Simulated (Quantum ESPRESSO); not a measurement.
# Monolayer GeSe, strain +4 %: surface electronic structure, part 5 of 6

How far below the vacuum do the levels of monolayer GeSe, strain +4 % lie, and where along the normal do they sit?

Quantum ESPRESSO 7.5; DFT, PBEsol, plane waves, ultrasoft GBRV pseudopotentials, scalar-relativistic.

So far: Set-up; Relaxation; Self-consistent run; Planar potential and vacuum level; Projected DOS and spectra.

### Step 6. Bands by layer

The bands are solved at chosen points on the fixed potential, and their plane-wave coefficients give each state's share by layer.

bands.in

```
&control
  calculation = 'bands'
  prefix = 'pes'
  outdir = './tmp'
  pseudo_dir = './pp'
  verbosity = 'high'
/
&system
  ibrav = 0
  nat = 4
  ntyp = 2
  ecutwfc = 40.0
  ecutrho = 200.0
  occupations = 'smearing'
  nbnd = 28
  smearing = 'fd'
  degauss = 0.00147
/
&electrons
  conv_thr = 2.4e-08
  mixing_beta = 0.3
  electron_maxstep = 120
  mixing_mode = 'local-TF'
  diago_full_acc = .true.
/
ATOMIC_SPECIES
Ge 72.6300 ge_pbesol_v1.4.uspp.F.UPF
Se 78.9710 se_pbesol_v1.uspp.F.UPF
CELL_PARAMETERS angstrom
 3.972800010 0.000000000 0.000000000
 0.000000000 4.555200570 0.000000000
 0.000000000 0.000000000 17.783818120
ATOMIC_POSITIONS crystal
Ge 0.250000000 0.389009760 0.569161610
Se 0.750000000 0.007990240 0.568499790
Se 0.250000000 0.507990240 0.431500210
Ge 0.750000000 0.889009760 0.430838390
K_POINTS crystal
48
 0.50000000 0.00000000 0.00000000 1
 0.45833333 0.00000000 0.00000000 1
 0.41666667 0.00000000 0.00000000 1
 0.37500000 0.00000000 0.00000000 1
 0.33333333 0.00000000 0.00000000 1
 0.29166667 0.00000000 0.00000000 1
 ! [... 40 more points ...]
 0.50000000 0.08333333 0.00000000 1
 0.50000000 0.04166667 0.00000000 1
```

Run with:

```
$ OMP_NUM_THREADS=1 mpirun -n 4 pw.x -nk 4 -in bands.in > bands.out
```

The program printed:

```text
[banner, memory and clock lines left out]
Program PWSCF v.7.5 starts

          URL

     Atomic positions and unit cell read from directory:
     ./tmp/pes.save/

     Message from routine setup:
     using ibrav=0 with symmetry is DISCOURAGED, use correct ibrav instead

     G-vector sticks info

     bravais-lattice index     =            0
     lattice parameter (alat)  =       7.5075  a.u.
     unit-cell volume          =    2171.8299 (a.u.)^3
     number of atoms/cell      =            4
     number of atomic types    =            2
     number of electrons       =        40.00
     number of Kohn-Sham states=           28
     kinetic-energy cutoff     =      40.0000  Ry
     charge density cutoff     =     200.0000  Ry
     Exchange-correlation= SLA  PW   PSX  PSC
                           (   1   4  10   8   0   0   0)

     celldm(1)=   7.507504  celldm(2)=   0.000000  celldm(3)=   0.000000
     celldm(4)=   0.000000  celldm(5)=   0.000000  celldm(6)=   0.000000

     crystal axes: (cart. coord. in units of alat)
               a(1) = (   1.000000   0.000000   0.000000 )
               a(2) = (   0.000000   1.146597   0.000000 )
               a(3) = (   0.000000   0.000000   4.476394 )

     reciprocal axes: (cart. coord. in units 2 pi/alat)
               b(1) = (  1.000000  0.000000  0.000000 )
               b(2) = (  0.000000  0.872146  0.000000 )
               b(3) = (  0.000000  0.000000  0.223394 )

     PseudoPot. # 1 for Ge read from file:
     ./pp/ge_pbesol_v1.4.uspp.F.UPF
     Pseudo is Ultrasoft + core correction, Zval = 14.0
     Generated by new atomic code, or converted to UPF format
     Using radial grid of  873 points,  6 beta functions with:
                l(1) =   0
                l(2) =   0
                l(3) =   1
                l(4) =   1
                l(5) =   2
                l(6) =   2
     Q(r) pseudized with  8 coefficients,  rinner =    1.400   1.400   1.400
                                                       1.400   1.400

     PseudoPot. # 2 for Se read from file:
     ./pp/se_pbesol_v1.uspp.F.UPF
     Pseudo is Ultrasoft + core correction, Zval =  6.0
     Generated by new atomic code, or converted to UPF format
     Using radial grid of  877 points,  6 beta functions with:
                l(1) =   0
                l(2) =   0
                l(3) =   1
                l(4) =   1
                l(5) =   2
                l(6) =   2
     Q(r) pseudized with  8 coefficients,  rinner =    1.300   1.300   1.300
                                                       1.300   1.300

     atomic species   valence    mass     pseudopotential
     Ge               14.00    72.63000     Ge( 1.00)
     Se                6.00    78.97100     Se( 1.00)

      4 Sym. Ops. (no inversion) found ( 3 have fractional translation)

                                    s                        frac. trans.

      isym =  1     identity

 cryst.   s( 1) = (     1          0          0      )
                  (     0          1          0      )
                  (     0          0          1      )

 cart.    s( 1) = (  1.0000000  0.0000000  0.0000000 )
                  (  0.0000000  1.0000000  0.0000000 )
                  (  0.0000000  0.0000000  1.0000000 )

      isym =  2     180 deg rotation - cart. axis [0,1,0]

 cryst.   s( 2) = (    -1          0          0      )    f =(  0.0000000 )
                  (     0          1          0      )       (  0.5000000 )
                  (     0          0         -1      )       (  0.0000000 )

 cart.    s( 2) = ( -1.0000000  0.0000000  0.0000000 )    f =(  0.0000000 )
                  (  0.0000000  1.0000000  0.0000000 )       (  0.5732985 )
                  (  0.0000000  0.0000000 -1.0000000 )       (  0.0000000 )

      isym =  3     inv. 180 deg rotation - cart. axis [0,0,1]

 cryst.   s( 3) = (     1          0          0      )    f =( -0.5000000 )
                  (     0          1          0      )       (  0.5000000 )
                  (     0          0         -1      )       (  0.0000000 )

 cart.    s( 3) = (  1.0000000  0.0000000  0.0000000 )    f =( -0.5000000 )
                  (  0.0000000  1.0000000  0.0000000 )       (  0.5732985 )
                  (  0.0000000  0.0000000 -1.0000000 )       (  0.0000000 )

      isym =  4     inv. 180 deg rotation - cart. axis [1,0,0]

 cryst.   s( 4) = (    -1          0          0      )    f =(  0.5000000 )
                  (     0          1          0      )       (  0.0000000 )
                  (     0          0          1      )       (  0.0000000 )

 cart.    s( 4) = ( -1.0000000  0.0000000  0.0000000 )    f =(  0.5000000 )
                  (  0.0000000  1.0000000  0.0000000 )       (  0.0000000 )
                  (  0.0000000  0.0000000  1.0000000 )       (  0.0000000 )

   Cartesian axes

     site n.     atom                  positions (alat units)
         1        Ge     tau(   1) = (   0.2500000   0.4460374   2.5477916  )
         2        Se     tau(   2) = (   0.7500000   0.0091616   2.5448290  )
         3        Se     tau(   3) = (   0.2500000   0.5824601   1.9315650  )
         4        Ge     tau(   4) = (   0.7500000   1.0193359   1.9286024  )

   Crystallographic axes

     site n.     atom                  positions (cryst. coord.)
         1        Ge     tau(   1) = (  0.2500000  0.3890098  0.5691616  )
         2        Se     tau(   2) = (  0.7500000  0.0079902  0.5684998  )
         3        Se     tau(   3) = (  0.2500000  0.5079902  0.4315002  )
         4        Ge     tau(   4) = (  0.7500000  0.8890098  0.4308384  )

     number of k points=    48  Fermi-Dirac smearing, width (Ry)=  0.0015
                       cart. coord. in units 2pi/alat
        k(    1) = (   0.5000000   0.0000000   0.0000000), wk =   0.0416667
        k(    2) = (   0.4583333   0.0000000   0.0000000), wk =   0.0416667
        k(    3) = (   0.4166667   0.0000000   0.0000000), wk =   0.0416667
        k(    4) = (   0.3750000   0.0000000   0.0000000), wk =   0.0416667
        k(    5) = (   0.3333333   0.0000000   0.0000000), wk =   0.0416667
        k(    6) = (   0.2916667   0.0000000   0.0000000), wk =   0.0416667
        k(    7) = (   0.2500000   0.0000000   0.0000000), wk =   0.0416667
        k(    8) = (   0.2083333   0.0000000   0.0000000), wk =   0.0416667
        k(    9) = (   0.1666667   0.0000000   0.0000000), wk =   0.0416667
        k(   10) = (   0.1250000   0.0000000   0.0000000), wk =   0.0416667
        k(   11) = (   0.0833333   0.0000000   0.0000000), wk =   0.0416667
        k(   12) = (   0.0416667   0.0000000   0.0000000), wk =   0.0416667
        k(   13) = (   0.0000000   0.0000000   0.0000000), wk =   0.0416667
        k(   14) = (   0.0000000   0.0363394   0.0000000), wk =   0.0416667
        k(   15) = (   0.0000000   0.0726788   0.0000000), wk =   0.0416667
        k(   16) = (   0.0000000   0.1090183   0.0000000), wk =   0.0416667
[...]
cryst. coord.
[...]
k(   41) = (   0.5000000   0.3333333   0.0000000), wk =   0.0416667
        k(   42) = (   0.5000000   0.2916667   0.0000000), wk =   0.0416667
        k(   43) = (   0.5000000   0.2500000   0.0000000), wk =   0.0416667
        k(   44) = (   0.5000000   0.2083333   0.0000000), wk =   0.0416667
        k(   45) = (   0.5000000   0.1666667   0.0000000), wk =   0.0416667
        k(   46) = (   0.5000000   0.1250000   0.0000000), wk =   0.0416667
        k(   47) = (   0.5000000   0.0833333   0.0000000), wk =   0.0416667
        k(   48) = (   0.5000000   0.0416667   0.0000000), wk =   0.0416667

     Dense  grid:   103721 G-vectors     FFT dimensions: (  36,  40, 160)

     Smooth grid:    74115 G-vectors     FFT dimensions: (  32,  36, 135)

     Dynamical RAM for                 wfc:       3.96 MB

     Dynamical RAM for     wfc (w. buffer):       3.96 MB

     Dynamical RAM for           str. fact:       3.17 MB

     Dynamical RAM for           local pot:       0.00 MB

     Dynamical RAM for          nlocal pot:      10.19 MB

     Dynamical RAM for                qrad:       2.27 MB

     Dynamical RAM for          rho,v,vnew:      10.02 MB

     Dynamical RAM for           G-vectors:       6.50 MB

     Dynamical RAM for          h,s,v(r/c):       0.14 MB

     Dynamical RAM for          <psi|beta>:       0.03 MB

     Dynamical RAM for                 psi:       7.93 MB

     Dynamical RAM for                hpsi:       7.93 MB

     Dynamical RAM for                spsi:       7.93 MB

     Dynamical RAM for      wfcinit/wfcrot:       7.95 MB

     Dynamical RAM for           addusdens:      75.57 MB

     The potential is recalculated from file :
     ./tmp/pes.save/charge-density

     negative rho (up, down):  4.023E-04 0.000E+00
     Starting wfcs are   26 randomized atomic wfcs +    2 random wfcs

     Band Structure Calculation
     Davidson diagonalization with overlap

     Computing kpt #:     1  of    12 on this pool

     Computing kpt #:     2  of    12 on this pool

     Computing kpt #:     3  of    12 on this pool

     Computing kpt #:     4  of    12 on this pool

     Computing kpt #:     5  of    12 on this pool

     Computing kpt #:     6  of    12 on this pool

     Computing kpt #:     7  of    12 on this pool

     Computing kpt #:     8  of    12 on this pool

     Computing kpt #:     9  of    12 on this pool

     Computing kpt #:    10  of    12 on this pool

     Computing kpt #:    11  of    12 on this pool

     Computing kpt #:    12  of    12 on this pool

     ethr =  6.00E-11,  avg # of iterations = 53.7

     End of band structure calculation

          k = 0.5000 0.0000 0.0000 (  9208 PWs)   bands (ev):

   -25.8420 -25.8420 -25.8305 -25.8305 -25.8128 -25.8128 -25.8026 -25.8026
   -25.7921 -25.7921 -14.1931 -14.1931  -9.4079  -9.4079  -4.3906  -4.3906
    -3.6311  -3.6311  -2.4906  -2.4906   0.0999   0.0999   0.7729   0.7729
     2.0019   2.0019   5.0635   5.0635

          k = 0.4583 0.0000 0.0000 (  9226 PWs)   bands (ev):

   -25.8421 -25.8419 -25.8308 -25.8304 -25.8133 -25.8123 -25.8028 -25.8023
   -25.7925 -25.7919 -14.3173 -14.0852  -9.5227  -9.2486  -4.4274  -4.4174
    -3.6862  -3.5647  -2.5255  -2.4299  -0.0074   0.2525   0.6243   1.0050
     1.7635   2.2589   4.7854   5.2046

          k = 0.4167 0.0000 0.0000 (  9239 PWs)   bands (ev):

   -25.8420 -25.8416 -25.8313 -25.8304 -25.8138 -25.8119 -25.8029 -25.8020
   -25.7929 -25.7917 -14.4516 -13.9987  -9.5893  -9.0513  -4.5161  -4.4916
    -3.7482  -3.4932  -2.5147  -2.3660  -0.0712   0.4439   0.5857   1.2912
     1.5588   2.5250   4.4934   5.0208

          k = 0.3750 0.0000 0.0000 (  9267 PWs)   bands (ev):

   -25.8418 -25.8413 -25.8319 -25.8306 -25.8143 -25.8114 -25.8030 -25.8017
   -25.7933 -25.7915 -14.5898 -13.9367  -9.6073  -8.8242  -4.6332  -4.5836
    -3.8350  -3.4344  -2.4546  -2.3176  -0.0809   0.6412   0.6615   1.4044
     1.6222   2.7901   4.2162   4.7630

          k = 0.3333 0.0000 0.0000 (  9287 PWs)   bands (ev):

   -25.8415 -25.8408 -25.8325 -25.8309 -25.8148 -25.8111 -25.8031 -25.8013
   -25.7937 -25.7915 -14.7262 -13.8994  -9.5810  -8.5768  -4.7594  -4.6695
    -3.9452  -3.3971  -2.3592  -2.2996  -0.0130   0.7562   0.8286   1.4005
     1.9545   3.0409   3.9673   4.5172

          k = 0.2917 0.0000 0.0000 (  9295 PWs)   bands (ev):

   -25.8411 -25.8403 -25.8332 -25.8312 -25.8153 -25.8107 -25.8031 -25.8009
[...]
2.2748   3.2521   3.7650   4.2957

          k = 0.2500 0.0000 0.0000 (  9297 PWs)   bands (ev):

[...]
2.5463   3.3425   3.6796   4.1023

          k = 0.2083 0.0000 0.0000 (  9291 PWs)   bands (ev):

[...]
2.7740   3.2582   3.7520   3.9371

          k = 0.1667 0.0000 0.0000 (  9305 PWs)   bands (ev):

[...]
3.0362   3.1381   3.7992   3.8329

          k = 0.1250 0.0000 0.0000 (  9293 PWs)   bands (ev):

[...]
3.0349   3.3333   3.6910   3.8700

          k = 0.0833 0.0000 0.0000 (  9301 PWs)   bands (ev):

[...]
2.9588   3.5995   3.6204   3.8698

          k = 0.0417 0.0000 0.0000 (  9317 PWs)   bands (ev):

[...]
2.9125   3.5663   3.8006   3.8559

          k = 0.0000 0.0000 0.0000 (  9341 PWs)   bands (ev):

[...]
2.8969   3.5509   3.8487   3.8710

          k = 0.0000 0.0363 0.0000 (  9335 PWs)   bands (ev):

[...]
2.9087   3.5633   3.8245   3.8479

          k = 0.0000 0.0727 0.0000 (  9337 PWs)   bands (ev):

[...]
2.9437   3.6005   3.6925   3.8376

          k = 0.0000 0.1090 0.0000 (  9313 PWs)   bands (ev):

[...]
3.0010   3.4942   3.6620   3.7955

[...]
k = 0.5000 0.2907 0.0000 (  9262 PWs)   bands (ev):

[...]
3.8680   3.8680   4.5748   4.5748

          k = 0.5000 0.2544 0.0000 (  9272 PWs)   bands (ev):

[...]
3.4589   3.4589   4.6410   4.6410

          k = 0.5000 0.2180 0.0000 (  9248 PWs)   bands (ev):

[...]
3.0179   3.0179   4.7348   4.7348

          k = 0.5000 0.1817 0.0000 (  9244 PWs)   bands (ev):

[...]
2.5755   2.5755   4.8419   4.8419

          k = 0.5000 0.1454 0.0000 (  9234 PWs)   bands (ev):

[...]
2.2058   2.2058   4.9416   4.9416

          k = 0.5000 0.1090 0.0000 (  9246 PWs)   bands (ev):

[...]
-25.7921 -25.7921 -14.1718 -14.1718  -9.3673  -9.3673  -4.6664  -4.6664
    -3.8745  -3.8745  -2.4682  -2.4682   0.1582   0.1582   1.5831   1.5831
     2.0654   2.0654   5.0127   5.0127

          k = 0.5000 0.0727 0.0000 (  9250 PWs)   bands (ev):

   -25.8421 -25.8421 -25.8305 -25.8305 -25.8128 -25.8128 -25.8026 -25.8026
   -25.7921 -25.7921 -14.1834 -14.1834  -9.3894  -9.3894  -4.5170  -4.5170
    -3.7631  -3.7631  -2.4531  -2.4531   0.0551   0.0551   1.2111   1.2111
     2.0250   2.0250   5.0487   5.0487

          k = 0.5000 0.0363 0.0000 (  9206 PWs)   bands (ev):

   -25.8421 -25.8421 -25.8305 -25.8305 -25.8128 -25.8128 -25.8026 -25.8026
   -25.7921 -25.7921 -14.1906 -14.1906  -9.4032  -9.4032  -4.4224  -4.4224
    -3.6701  -3.6701  -2.4742  -2.4742   0.0651   0.0651   0.9059   0.9059
     2.0073   2.0073   5.0610   5.0610

     XML data file, pseudopotentials, collected wavefunctions

                                        0.00s GPU  (     789 calls)
```

Elapsed: 78 s, on 4 MPI ranks of Arm Neoverse V1, shared host; 5.2 min of CPU time.

A(k,E), total over k along the path and E. Zero: valence-band maximum.

Ten even steps from '_' (0.02 eV⁻¹) to '@' (4.06 eV⁻¹), each cell a mean:
```
____..==++**%%%%%%%%**==--..________..++::......--==________
____::--==**==--====**==::________..++..==****++..--::______
..::..::--....--::....------..__::++--**==....::**--++::....
++::----====--------::..::==++##@@##**++++++++++==++**@@****
::++++====++++====--==++++##%%##--::++--::::::::==++..--==..
**==**++==--::--==++**++++==::....==::____________::++..--**
**++--==----------------::::==++**::________________..++++++
::--::..________________::--::....____________________..::::
____________________________________________________________
________________________::::......__________________________
....::::----------------::::==**++++..________________......
****++====--::::::======----::..__::++++----------==++******
....::::::--==++++==----====--..____..::--======--::........
****==--::......__....--++##%%%%++==--..____________..--++**
++==--------::::--==**++--====++%%====**--..____..==**++==++
--==**++++++++++++==----::..____..++....==**++**++----**==--
______..::----------..____________..++--..::::::--++==..____
____________________________________..==******++==..________
____________________________________________________________
____________..::..__________________________________________
________..::::..::::..______________________________________
______::::__________..::..__________________________________
```
Columns: k along the path (Å⁻¹) from 0 to 2.96 (not evenly spaced); rows upwards: E (eV) from -6.66 to 5.51.

A(k,E), top over k along the path and E. Zero: valence-band maximum.

Ten even steps from '0' (0.00 eV⁻¹) to '9' (1.10 eV⁻¹), each cell a mean:
```
001355767753210000141111330000
002345333454200001413444132000
131221122113331125353112435311
622233222211236798655555456976
255334433234567632432222441341
545442223455542113100000014135
552333333333114551000000001445
222000000000232110000000000122
000000000000000000000000000000
000000010000120010000000000000
112344333333213454100000000111
665443222454332102554444456666
111123454333332100124444432111
543221100012457754310000001355
432222112343344574453100145434
235443333333310013113555522432
000123333320000001421122243000
000000000000000000034444310000
000000000000000000000000000000
000000121000000000000000000000
000012211210000000000000000000
000220000012000000000000000000
```
Columns: k along the path (Å⁻¹) from 0 to 2.96 (not evenly spaced); rows upwards: E (eV) from -6.66 to 5.51.

A(k,E), middle over k along the path and E. Zero: valence-band maximum.

Values in eV⁻¹, 12 rows by 16 columns, each cell a mean:
```
0.02 0.10 0.17 0.18 0.18 0.22 0.11 0.02 0.02 0.09 0.20 0.32 0.25 0.17 0.03 0.01
0.15 0.12 0.14 0.17 0.19 0.11 0.16 0.16 0.20 0.33 0.39 0.24 0.29 0.35 0.30 0.18
0.20 0.26 0.36 0.39 0.33 0.36 0.34 0.35 0.29 0.29 0.30 0.25 0.28 0.39 0.21 0.22
0.37 0.34 0.25 0.17 0.20 0.25 0.22 0.16 0.22 0.17 0.02 0.02 0.02 0.05 0.33 0.33
0.06 0.06 0.03 0.03 0.03 0.03 0.07 0.07 0.05 0.02 0.01 0.01 0.01 0.02 0.04 0.06
0.07 0.10 0.17 0.18 0.18 0.14 0.12 0.23 0.30 0.14 0.03 0.02 0.02 0.03 0.04 0.06
0.32 0.25 0.14 0.14 0.15 0.21 0.28 0.24 0.09 0.12 0.24 0.28 0.28 0.26 0.24 0.30
0.44 0.32 0.18 0.10 0.10 0.24 0.42 0.59 0.65 0.43 0.25 0.06 0.05 0.12 0.35 0.45
0.39 0.44 0.49 0.47 0.46 0.39 0.25 0.12 0.12 0.31 0.20 0.28 0.28 0.36 0.45 0.39
0.02 0.03 0.07 0.11 0.10 0.05 0.02 0.01 0.01 0.08 0.32 0.37 0.38 0.29 0.05 0.02
0.01 0.01 0.02 0.09 0.10 0.03 0.01 0.01 0.01 0.01 0.02 0.03 0.03 0.02 0.01 0.01
0.00 0.04 0.11 0.06 0.06 0.12 0.07 0.00 0.00 0.00 0.01 0.01 0.01 0.01 0.01 0.00
```
Columns: k along the path (Å⁻¹) from 0 to 2.96 (not evenly spaced); rows upwards: E (eV) from -6.66 to 5.51.

[end of part 5 of 6]

[Logs are printed without paths, hosts, clocks, repeated set-up lines and the standing remarks that a program may print on its own settings, such as how far it seeks lower states.]

[Hosts, paths, dates, database ids (printed as entryN), source tags and the programs' standing remarks are cut or masked in the printed files.]

[Maps of the electrostatic potential energy from the unnamed code leave out the sawtooth potential of an applied field or a dipole correction, so their vacuum need not be flat; work functions include it.]
